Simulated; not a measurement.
Computed results, one entry a study.

```cif
data_tm
_symmetry_space_group_name_H-M 'P6_3/mmc'
_symmetry_Int_Tables_number 194
_cell_length_a 3.5470
_cell_length_b 3.5470
_cell_length_c 5.5008
_cell_angle_alpha 90.000
_cell_angle_beta 90.000
_cell_angle_gamma 120.000
_cell_volume 59.94
loop_
_atom_site_label
_atom_site_type_symbol
_atom_site_symmetry_multiplicity
_atom_site_Wyckoff_symbol
_atom_site_fract_x
_atom_site_fract_y
_atom_site_fract_z
_atom_site_occupancy
Tm1 Tm 2 c 0.33333 0.66667 0.25000 1
_calc_subject 'Tm (P6_3/mmc): phonon-mediated transition temperature'
_calc_method 'DFT PBE, scalar-relativistic, plane waves, norm-conserving pseudopotentials, 4f of the trivalent lanthanide in the core'
_calc_program 'unnamed code'
_calc_settings_of_one_run 'cutoff 680.285 eV, 18×18×9 k-mesh, Methfessel-Paxton occupations, smearing width 0.2 eV, 24×24×16 scattering mesh, 3×3×3 q-mesh'
_calc_cost '5 runs, 36 min in all on 4 threads of Arm Neoverse V1, shared host (the runs of this entry)'
_calc_notes 'This run has no spin polarisation, although Tm can carry a moment. The program’s warnings: eigensolver not converged. The run’s transport test calls it not converged in the mesh; ρ(300 K) moves by 6 % in the component that moves most. μ* is a typed number, phonons are harmonic, and spin fluctuations are left out; at μ* = 0.13 McMillan’s formula turns 1 % in λ into about 3.9 % in Tc.'
_calc_meshes 'q 3×3×3, k 18×18×9, scattering 24×24×16'
_calc_coupling_constant_lambda '0.581'
_calc_log_mean_phonon_energy_omega_log '8.74 meV'
_calc_allen_dynes_tc_at_mu_star_0p1 '2.16 K'
_calc_allen_dynes_tc_at_mu_star_0p13 '1.48 K'
_calc_anisotropic_eliashberg_tc_at_mu_star_0p1 '2.16 K'
_calc_anisotropic_eliashberg_tc_at_mu_star_0p13 '1.47 K'
```

[Logs are printed without paths, hosts, clocks, repeated set-up lines and the standing remarks that a program may print on its own settings, such as how far it seeks lower states.]

[Hosts, paths, dates, database ids (printed as entryN), source tags and the programs' standing remarks are cut or masked in the printed files.]
